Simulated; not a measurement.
# The antisite Mg_V in LiMgVO4 (Cmcm) at charge −2, part 2 of 2

Wanted: the geometry of Mg_V at charge −2 in LiMgVO4 (Cmcm), and the states that it brings. We take a cell of 56 host atoms with 1 V taken out and 1 Mg put in.

Plane-wave PAW DFT, PBEsol; relaxation and single points of a defect supercell at fixed charge in a uniform background.

So far: Starting point; Relaxation, PBEsol.

## Step 3: Single point on the relaxed structure

Level of this step: plane-wave PAW DFT, PBEsol; single point of a charged defect supercell on the structure relaxed with PBEsol.

Defect states can disperse in a cell of this size, so the energy is taken again at a 2×2×2 shifted mesh, on the relaxed structure. This run also reports how far each state near the gap is spread, and the spin density at the nuclei.

The sampling is now a 2×2×2 shifted mesh.

File qm2_M1.point/input.yaml:

```yaml
crystal:
  checkpoint: "../qm2_M1.relax.run"
  host: checkpoint
total_charge: -2
basis:
  ecutwfc: 420
  xc_grid: 2
hamiltonian:
  xc: pbesol
kpoints:
  mp_grid: { grid: [2, 2, 2], shift: [0.5, 0.5, 0.5] }
magnetization:
  spin_polarized: true
  initial_magnetization: 1
  spin_locking: { lock_magnetization: hard }
scf:
  occupations: { method: fermi_dirac, width: 0.01 }
  max_iter: 60
output:
  forces: true
  eigenvalues: true
  charged_corrections:
    epsilon: [3.63, 3.69, 3.6]
    static_epsilon: [12.15, 8.58, 7.38]
    defect_position: [0.697656, 0.552344, 0.447656]
  eigenstates: { localisation: true }
  populations: true
  efg: {}
  band_densities: [{ bands: [v1, v1] }, { bands: [c1, c1] }]
  write_density: true
  write_potential: true
  volumetric_format: npy
checkpoint:
  read: "../qm2_M1.relax.run"
  write: "../qm2_M1.point.run"
  compress: false
  write_wavefunctions: false
  write_every: 100000
```

The run is started by

```sh
$ dft run input.yaml --threads 4 --pin off --max-ram 7536MiB --backend cpu --events-out ev --progress --plain --runs-dir out
```

Numbers of over 12 decimals in the logs are rounded to 6 here.

Log:

```text
[...]
crystal.checkpoint: the structure is that of <dir>, a `relax` run, at its step 14: its result, under pbesol at a charge of -2 e; 56 atoms read, 0 with a starting moment; crystal.structure_sha256 for this input is
[...]
Crystal: 56 atoms, lattice volume = 599.453 Å³
Basis set: ecut = 420 eV, 11639 PW (Γ), exchange–correlation on 144×120×144 points (8 copies of the dense FFT grid, shifted against one another)
Bands: 256, of which v1, the nominal top of the filled ones, is band 200 counted from 1 (199 counted from 0)
Symmetry: 1 space group operations
[...]
k-points: 4 of 8 (time reversal used)
[...]
Stability of the state it starts from, as read at its close in the collinear treatment: not read negative (Ritz values of 1 − χ₀K, real part plus size of imaginary part, from 0.87 to 0.93, by its mixing steps under no symmetry); [...]
Starting moments: Σ|m| = 1 μB on 56 of 56 sites; this step starts from the density that it was given
[...]
iter 1 solved again at ethr=4.40e-6 eV; its pass at ethr=3.10e-3 eV (dr2=1.76e-2 eV) is discarded
[...]
SCF iter  13: F=-57018.086835 eV  HF=-57018.086835 eV  |F-HF|=1.96e-9  |Δ(HF+E_count)|=   1.60e-8  Δρ=4.82e-7 (↑3.79e-7 ↓4.82e-7)  dr2=4.09e-9  dr2_m=3.18e-10  M=1.000 μB ∫|m|=1.117 μB  ethr=2.51e-11  ⟨swp⟩=6.0  Hψ=9428  notcnv=0
SCF 1 converged in 13 iterations: F = -57018.086835 eV  dr2 = 4.09e-9
[...]
SCF converged after 13 iterations
[...]
Magnetization: 1.0000 μB (200.0000 up, 199.0000 down)
Absolute magnetization: 1.1180 μB (∫|ρ↑−ρ↓|, with the PAW one-centre terms)
[...]
Per-site moments (μB) at R_I (Å): [(6.643517814285523e-5, 0.780686), (-0.000722905, 0.751957), (-0.000797025, 0.750501), [... 53 left out ...]
Free energy (F): -57018.086835 eV
[...]
Internal energy: -57018.085191 eV  (E = F + TS)
E sigma→0 (E₀):  -57018.086013 eV
Entropy (-TS):   -0.001644 eV (-0.029 meV/atom)
Fermi energy:    6.182784 (↑ 7.053813, ↓ 6.182784) eV
[...]
--- Forces (eV/Å), atoms counted from 1 ---
  atom   1  Li    -0.00454375     0.00538797    -0.00279162
  atom   2  Li     0.00775245    -0.00840519    -0.00155414
  atom   3  Li     0.01718126    -0.00944993     0.00665771
  [... 1 atom left out ...]
  atom   5  Li    -0.01851867    -0.00080066     0.00498051
  [... 1 atom left out ...]
  atom   7  Li    -0.00339050     0.01025135     0.00361557
  atom   8  Li     0.00002445     0.00006675     0.00621310
  [... 14 atoms left out ...]
  atom  23  Mg    -0.00796396    -0.03725260    -0.00278288
  [... 7 atoms left out ...]
  atom  31  O     -0.00058851     0.00126482    -0.00869533
  [... 7 atoms left out ...]
  atom  39  O     -0.03543214     0.03113914    -0.02168283
  [... 4 atoms left out ...]
  atom  44  O      0.02929052     0.00124530     0.00852267
  [... 7 atoms left out ...]
  atom  52  O      0.00365552    -0.00709375     0.00180216
  [... 4 atoms left out ...]
  max |Σ_I F_I| component: 9.02e-6 eV/Å
--- PAW observables at the nuclei: V_zz in 10²¹ V/m², potentials from the cell's mean, atoms counted from 1 ---
  [... 2 lines on atoms farther from the defect left out ...]
  atom   2  Li V_zz =    -0.295347   η = 0.2692   by run symmetry: allowed
            electrostatic potential = -169.330626 V   contact ρ = 93.109316 e/Å³   contact ρ_s (e/Å³): all electrons -0.011428, valence -0.011347
  atom   3  Li V_zz =    -0.280150   η = 0.3085   by run symmetry: allowed
[...]
atom   5  Li V_zz =    +0.193136   η = 0.4007   by run symmetry: allowed
[...]
atom   7  Li V_zz =    -0.124191   η = 0.1847   by run symmetry: allowed
[...]
atom   8  Li V_zz =    -0.170926   η = 0.2454   by run symmetry: allowed
[...]
atom  23  Mg V_zz =    -1.478739   η = 0.6628   by run symmetry: allowed
[...]
atom  31  O  V_zz =    -0.724230   η = 0.2949   by run symmetry: allowed
[...]
atom  39  O  V_zz =   +11.121582   η = 0.0891   by run symmetry: allowed
[...]
atom  44  O  V_zz =   +10.019706   η = 0.0831   by run symmetry: allowed
[...]
atom  52  O  V_zz =    -1.149029   η = 0.8457   by run symmetry: allowed
[...]
F Makov-Payne    = n/a  (the rows are of the electrons' constant alone; dft place-levels tells what screens the charge)
[...]
--- Band table (eV; the first three rows and the last of 8) ---
[...]
[... further k-points left out ...]
--- Löwdin populations: 56 sites ---
  site symbol       q [e]    m [muB]
     0     Li      2.2978    -0.0000
     1     Li      2.3011    -0.0021
     2     Li      2.3008    -0.0023
  [... 1 atom left out ...]
     4     Li      2.3105    -0.0038
  [... 1 atom left out ...]
     6     Li      2.3113    -0.0004
     7     Li      2.3026    -0.0021
  [... 14 atoms left out ...]
    22     Mg      8.4338    -0.0054
  [... 7 atoms left out ...]
    30      O      7.3434     0.0466
  [... 7 atoms left out ...]
    38      O      7.0963     0.4526
  [... 4 atoms left out ...]
    43      O      7.1249     0.4074
  [... 7 atoms left out ...]
    51      O      7.3715     0.0178
  [... 4 atoms left out ...]
  spilling = 0.006046 (of n_electrons = 399.000000)
--- Band densities, each state counted as filled ---
  window                                       electrons  max residual (eV)  cut levels
  bands: [v1, v1]                    1.000000 + 1.000000             3.5e-6           0
  bands: [c1, c1]                    1.000000 + 1.000000             1.0e-4           0
```

Wall time 2.2 min (4 threads of Arm Neoverse V1, shared host); peak memory 3.4 GiB.

Under PBEsol at a 2×2×2 shifted mesh the largest force component on this structure is 0.04 eV/Å.

States next to the filling edge at the first k-point, on the run's own zero (eigenstates.tsv). The participation number counts the atoms that a state is spread over, of 56; bands count from 0.

```csv
spin,band,energy (eV),occupation,participation,largest share on,share
down,193,5.373,1.00,5.8,O31,0.33
down,194,5.396,1.00,6.5,O31,0.25
down,195,5.516,1.00,4.1,O52,0.35
down,196,5.583,1.00,3.8,O39,0.37
down,197,5.686,1.00,4.7,O52,0.38
down,198,6.154,0.95,4.1,O44,0.40
down,199,6.219,0.03,3.8,O39,0.42
down,200,8.462,0.00,11.2,V20,0.17
down,201,8.588,0.00,11.3,V24,0.15
down,202,8.602,0.00,9.8,V24,0.23
down,203,8.626,0.00,9.4,V19,0.20
up,194,5.241,1.00,6.5,O44,0.26
up,195,5.318,1.00,5.5,O44,0.29
up,196,5.399,1.00,6.3,O31,0.28
up,197,5.439,1.00,4.5,O31,0.35
up,198,5.604,1.00,3.7,O31,0.49
up,199,5.626,1.00,3.2,O52,0.54
up,200,8.463,0.00,11.1,V20,0.16
up,201,8.584,0.00,11.3,V24,0.15
up,202,8.601,0.00,9.7,V24,0.24
up,203,8.626,0.00,9.5,V19,0.19
up,204,8.643,0.00,7.5,V17,0.27
```

Under PBEsol at the first k-point of a 2×2×2 shifted mesh, the highest filled state is spin down, spread over 4 of 56 atoms, and the lowest empty one, 0.07 eV above it, is spin down, spread over 4 of 56 atoms.

Löwdin populations of the atoms near the centre, and their excess over far atoms of the same element, which can also hold differences between inequivalent host sites (the log counts sites from 0):

```csv
atom,distance from the centre (Å),electrons,excess
Mg23,0.15,8.434,0.023
O31,1.83,7.343,0.501
O44,1.88,7.125,0.282
O39,1.90,7.096,0.254
O52,2.00,7.372,0.529
Li5,2.37,2.311,0.014
Li7,2.50,2.311,0.015
Li2,3.10,2.301,0.004
```

The largest moments in the atoms' spheres: O39 0.34, O44 0.31, O31 0.04, O27 0.03, O53 0.02, O56 0.02 μB.

Contact couplings A = (2/3) μ0 ge μB gN μN ρs / (2S h), for each element's most abundant magnetic isotope:

```csv
atom,isotope,distance from the centre (Å),contact spin density (e/Å³),A (MHz)
O39,17O,1.90,0.122,-10.9
O44,17O,1.88,0.114,-10.2
Mg23,25Mg,0.15,-0.109,4.4
Li3,7Li,3.13,-0.0125,-3.2
Li2,7Li,3.10,-0.0114,-2.9
Li5,7Li,2.37,-0.0104,-2.7
Mg10,25Mg,3.42,-0.0598,2.4
O56,17O,3.36,0.0263,-2.4
O53,17O,3.41,0.0253,-2.3
O27,17O,3.43,0.0237,-2.1
```

Spin density in the ac plane at fractional y = 0.552, through the centre, with atoms of Mg and V and O within 0.45 Å of it.

Ten even steps from '0' (0.00 e/Å³) to '9' (0.37 e/Å³), each cell a mean:
```
000000000000000000000000000000
000000000000000000000000000000
000000000000000000000000000000
000000000000000000000000000000
000000000000000000000000000000
000000000000000000000000000000
000000000000000000000000000000
000000000000000000000000000000
000000000000000000000000000000
000000000000000000000000000000
000000000000000000000000000000
000000000000000000000000000000
000000000000000000000000000000
000000000000000000000000000000
000000000000000000000000003840
000000000000000000000000002893
100000000000000000000000000133
000000000000000000000000000001
000000000000000000000000000000
000000000000000000000000000000
000000000000000000000000000000
000000000000000000000000000000
000000000000000000000000000000
000000000000000000000000000000
```
Columns run along a (10.6 Å), rows up along c (10.2 Å). Atoms in or near the plane, at fractional coordinates: Mg at (0.99, 0.01), Mg at (0.00, 0.50), Mg at (0.68, 0.46), V at (0.70, 0.95), O at (0.36, 0.39), O at (0.36, 0.88), O at (0.26, 0.23), O at (0.24, 0.74), O at (0.89, 0.38), O at (0.87, 0.89).

Valence density in the ac plane at fractional y = 0.552, through the centre, with atoms of Mg and V and O within 0.45 Å of it. It is the smooth field of the valence electrons, not physical close to the nuclei.

Ten steps, logarithmic in the rise over the least value, from '_' (0 e/Å³) to '@' (21 e/Å³), each cell a mean:
```
##==..________..--====--..________..==##%%%%**----==--::::**
--::..__________::==++++--..________..++##@@%%++==++++==::..
______....______..--++**++--..______..::==**##**==++****==::
..____..::::..____..--==++==::______..::--======----==++==::
..____..--====::..____::----::..______::==++==--::....::--::
______..--++**++--..______....________..--++**++--..____....
________..--++**++--..__________________..--++++==::________
__________..--++++--..____________________..::----::..______
__________....::--::..________________________........______
__________....::::....________________________________....__
..__________..----::..______________::--..____________::====
**::________..::----::..____________==####==..........::++##
##++..________..--====--..__________::##@@@@++::::----::--**
====::__________::==++++--..__________--##@@##--::==++++--::
......__________..--++**++--..________..::++++--..--++**++--
::..__....::..____..--==++--::______....::::::......--==++==
::..__..::--==--..____::::::::..______::--====::..__..::----
..______::==++++==..______....________..--==++==::..____....
________..--++****--..__________________..--++++==::________
__________..--==++==::..__________________..::----::..______
____________..::----::..______________________..::::..______
____________..::::::....__________......__________....::::__
::__________..::--::..____________..----::..________..--**++
**::________..::----::..__________..==**##++::::::....::**%%
```
Columns run along a (10.6 Å), rows up along c (10.2 Å). Atoms in or near the plane, at fractional coordinates: Mg at (0.99, 0.01), Mg at (0.00, 0.50), Mg at (0.68, 0.46), V at (0.70, 0.95), O at (0.36, 0.39), O at (0.36, 0.88), O at (0.26, 0.23), O at (0.24, 0.74), O at (0.89, 0.38), O at (0.87, 0.89).

Electrostatic potential energy in the ac plane at fractional y = 0.552, through the centre, with atoms of Mg and V and O within 0.45 Å of it. With pseudopotentials it is smooth inside the atoms' cores, unlike the true potential.

Ten even steps from '0' (-32 eV) to '9' (12 eV), each cell a mean:
```
027899987557899998312225767851
446899999512799999731312411587
877899999830289999873111440168
999989999985369999987533575348
999984589999889999996346789889
999982027999999999998313899999
999997102899999999999843699999
999998743799999999999998899999
999988777899999999999999998889
999997656899999998889999998778
689998643579999987546899998523
158999864468999997300489998610
016899987557899998610037988851
335799998512799999851005863476
877889999830289999987324783138
998889999985369999999877898436
999996689999889999998678999988
999995126999999999999425999999
999998301799999999999843799999
999998842599999999999997799999
999988777899999999999999998889
899998656799999988788999987667
689998743579999986435799997302
158999874468999986211268998500
```
Columns run along a (10.6 Å; values clipped at the 3rd and 97th percentile), rows up along c (10.2 Å). Atoms in or near the plane, at fractional coordinates: Mg at (0.99, 0.01), Mg at (0.00, 0.50), Mg at (0.68, 0.46), V at (0.70, 0.95), O at (0.36, 0.39), O at (0.36, 0.88), O at (0.26, 0.23), O at (0.24, 0.74), O at (0.89, 0.38), O at (0.87, 0.89).

From the caveats of place-levels on the PBEsol run of this state at a 2×2×2 shifted mesh, each cut to its opening words:

- charge −2 (1 μB): it parts from the run at its places by a charge that spreads by about 1.8 Å along one vector (1.3 Å or more is wide), by its potential at epsilon [3.63, 3.69, [...]
- charge −2 (1 μB): its alignment with the host at atomic sites is doubtful: the mean over the far sites moves by -0.0852 eV from their farther parts to their nearer, more than [...]
- charge −2 (1 μB): its displacements don't fall off away from the defect: farther atoms stand 0.051 Å off the host's places

## Step 4: Results

```json
{
 "charge": "−2",
 "total moment": "1.00 μB, locked in the input",
 "energy gained in the first finished relaxation of this state as set up": "4.33 eV, from the randomly displaced start",
 "largest displacement from the ideal sites": "0.89 Å",
 "neighbours of Mg23": "O 1.88, O 1.91, O 1.91, O 1.94, Li 2.49, Li 2.50 Å",
 "correction by place-levels, image charge and alignment (PBEsol)": "1.36 eV",
 "move of Mg23 off its site": "0.14 Å",
 "highest filled state at the first k-point": "spin down, spread over 4 of 56 atoms",
 "lowest empty state at the first k-point": "0.07 eV above it, spin down, spread over 4 of 56 atoms",
 "largest moment in an atom's sphere": "0.34 μB on O39",
 "largest contact hyperfine coupling": "-10.9 MHz (17O, O39)"
}
```

At charge −2 the cell relaxes by 4.33 eV from its start (a figure that depends in part on that start) in its first finished relaxation; after the last one (PBEsol) atoms stand up to 0.89 Å from the ideal sites; at the first k-point the highest filled state is spread over 4 of 56 atoms and the lowest empty one lies 0.07 eV above it. place-levels (PBEsol) holds charge −2 at 1 μB, and puts (−1/−2) at 1.63 eV and (−2/−3) at 2.34 eV above the valence top, with a gap of 3.41 eV. The energy fell by 4.332 eV from the randomly displaced start; against the sites as typed, Li5 ends farthest off, by 0.89 Å, once the mean shift is taken out. Against a neutral run at the same places, place-levels reads the difference in charge as wide (1.78 Å where it is widest against the cell, wide from 1.30 Å); the carrier so read can be that of either run. Limits: the images are only 8.4 Å apart; PBEsol makes the gap too small and tends to spread out bound carriers.

[Logs are printed without paths, hosts, clocks, repeated set-up lines and the standing remarks that a program may print on its own settings, such as how far it seeks lower states.]

[Hosts, paths, dates, database ids (printed as entryN), source tags and the programs' standing remarks are cut or masked in the printed files.]

[A defect's name tells the site on which it was built; relaxed atoms can leave that site.]

[For some hosts the program warned that the k-mesh of the response run may be too coarse for force constants and the static dielectric constant; such warnings are not shown here.]
